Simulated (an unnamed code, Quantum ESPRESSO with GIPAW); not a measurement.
# Working through the 19F shielding tensor of NaAsF6

A GIPAW calculation (PBEsol, plane-wave PAW, Quantum ESPRESSO with GIPAW in a patched development version; no macroscopic shape term) gives this shielding tensor, in ppm and Cartesian axes, for one F site of NaAsF6 (atom 3; bound to AsNa; site symmetry 1):

```
    258.47        5.47      146.36
      4.16       47.02        4.70
    146.09        3.06      153.21
```

The cell is the R-3 form of a database entry, atoms relaxed, static and at 0 K.

**Task.** Find the isotropic shielding, the principal values, span and skew, and the reduced anisotropy and asymmetry.

1. The isotropic value is a third of the trace: (258.47 + 47.02 + 153.21) / 3 = 152.9 ppm.

2. Line positions depend to first order on the symmetric part alone, (σ + σᵀ)/2. The antisymmetric part, at most 0.8 ppm here, drops out. Less the isotropic value, the symmetric part is

```
    105.57        4.81      146.23
      4.81     -105.88        3.88
    146.23        3.88        0.31
```

3. For this traceless matrix D, let p = tr(D²)/6 = 10866 and q = det(D)/2 = 1132151. With φ = arccos(q / p^(3/2)) / 3 = 0.58°, the eigenvalues are 2√p cos(φ + 120°·m): 208.5, -102.4 and -106.0. So σ11 = 46.9, σ22 = 50.5 and σ33 = 361.4 ppm.

4. Span Ω = σ33 − σ11 = 314.5 ppm. Skew κ = 3(σ_iso − σ22)/Ω = 0.98.

5. In the Haeberlen order, zz is the value farthest from σ_iso (361.4), yy the nearest (50.5). The reduced anisotropy is σ_zz − σ_iso = 208.5 ppm and η = (σ_yy − σ_xx)/(σ_zz − σ_iso) = 0.02.

6. From the shielding alone, a static powder pattern of a rigid site is 314.5 ppm wide, with its peak 310.9 ppm from the most shielded edge; dipolar couplings among these abundant spins would blur it.

Wall times in the study that this comes from, which may hold more runs than are used here (PBEsol, NaAsF6, 8 atoms, k-mesh 3×3×3, cutoff 75 Ry), all on 4 MPI ranks of Arm Neoverse V2, shared host:

| program | run | wall time |
| --- | --- | --- |
| Quantum ESPRESSO's pw.x | SCF | 21 s |
| Quantum ESPRESSO's gipaw.x | NMR shieldings | 4.3 min |

Each time is that of one step. Some steps read the files of earlier runs, which need not all be listed here.

[Banner, clock, file and message-heading lines were taken out of the pw.x and gipaw.x logs.]

[Logs are printed without paths, hosts, clocks, repeated set-up lines and the standing remarks that a program may print on its own settings, such as how far it seeks lower states.]

[Hosts, paths, dates, database ids (printed as entryN), source tags and the programs' standing remarks are cut or masked in the printed files.]

[This study's Quantum ESPRESSO runs used a patched development version (8.0dev).]
